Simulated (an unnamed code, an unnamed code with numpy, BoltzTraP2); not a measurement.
# NaCuO2: |S| of holes against n = N_ionised, fitted and tested on a withheld row

System: NaCuO2, 1 Na, 1 Cu and 2 O in the cell, space group C2/m. Cell as run: a = 3.520, b = 3.520, c = 6.215 Å, angles 120.2, 120.2, 45.7°, 4 atoms. From the study “NaCuO2: polar coupling, polarons and model mobilities”.

Method: DFT PBEsol, scalar-relativistic, plane waves, PAW (unnamed code). Settings shared by all rows: cutoff 420 eV. The relaxation-time mobilities include in-scattering, computed again from the inputs after a first pass without it. The continuum model cannot tell whether a carrier traps itself on a few atoms, as holes do in many halides and oxides. Two models stand side by side: the polaron model dresses the carrier and counts polar modes alone, while the relaxation-time model keeps the bare mass and adds acoustic and impurity scattering, so their mobilities need not agree. Hellwarth's formula also reads low where kT is well under the phonon energy, by about 3kT/2ħω. These are closed-form models on parabolic, isotropic bands, good for trends.

Parabolic valleys; elastic rates added, polar scattering with in-scattering (Rode's ladder).

The table, with one value held back:

| n = N_ionised (cm⁻³) | \|S\| of holes (μV/K) |
| --- | --- |
| 1.000e15 | 1217 |
| 1.000e16 | ? |
| 1.000e17 | 822 |
| 1.000e18 | 631 |
| 1.000e19 | 449 |
| 1.000e20 | 263 |

**Question.** What |S| of holes should the row at n = N_ionised = 1.000e16 cm⁻³ hold? Fit a suitable law to the other rows.

**Law.** For a non-degenerate semiconductor the Seebeck coefficient moves by (k/e) ln 10 = 198 μV/K for each decade of carriers, a straight line in log10 n. Only rows with |S| over 200 μV/K (a picked bound, near the onset of degeneracy) and past any maximum of |S| are used. In symbols, S = c0 + c1 log10 n, with |S| of holes in μV/K.

**Fit.** Least squares on 5 rows: the means are 17.8 for log10 n and 676.4 for the value; the sums about the means are Sxx = 14.8 and Sxy = -2821.6. So c1 = Sxy/Sxx = -190.65 and c0 = 676.4 − c1 × 17.8 = 4069.95.

| n = N_ionised (cm⁻³) | log10 n | computed | fit | computed − fit |
| --- | --- | --- | --- | --- |
| 1.000e15 | 15 | 1217 | 1210.2 | 6.8 |
| 1.000e17 | 17 | 822 | 828.9 | -6.9 |
| 1.000e18 | 18 | 631 | 638.2 | -7.2 |
| 1.000e19 | 19 | 449 | 447.6 | 1.4 |
| 1.000e20 | 20 | 263 | 256.9 | 6.1 |

The slope is -191 μV/K a decade, 96 % of the non-degenerate 198.

**Prediction.** At n = N_ionised = 1.000e16 cm⁻³, log10 n = 16, so the law predicts 1019.5 μV/K. The computed value is 1018 μV/K, 1.5 below the prediction (0.2 % of it). The row lies between fitted rows, so this is an interpolation. The miss is smaller than the rms residual of the fit, 6.1.

Measured cost of this study's runs, whether or not they are used above (PBEsol, NaCuO2, 4 atoms), all on 2 threads of Intel Xeon Platinum 8259CL at 2.50GHz (Skylake/Cascade Lake), shared host:

| program | run | k-mesh | cutoff | dense mesh | runs | wall time |
| --- | --- | --- | --- | --- | --- | --- |
| unnamed code | SCF | 8×8×4 | 420 eV | – | 1 | 2.4 s |
| unnamed code | cell relaxation | 14×14×8 | 420 eV | – | 2 | 2.1 to 2.7 min each |
| unnamed code | SCF, dense-mesh levels and bands, from a saved state | 14×14×8 | 420 eV | 14×14×6 | 1 | 17 s |
| unnamed code | SCF and states at listed k-points, from a saved state | 14×14×8 | 420 eV | – | 3 | 10 to 18 s each |
| BoltzTraP2 | BoltzTraP2 interpolation and integration | – | – | 14×14×6 | 1 | 6.5 s |
| unnamed code | relaxation of atoms and states at listed k-points | 12×12×6 | 420 eV | – | 8 | 22 to 49 s each |
| unnamed code | SCF | 12×12×6 | 420 eV | – | 1 | 7.4 s |
| unnamed code | DFPT phonons | 14×14×8 | 420 eV | – | 1 | 13 min |

[Hosts, paths, dates, database ids (printed as entryN), source tags and the programs' standing remarks are cut or masked in the printed files.]
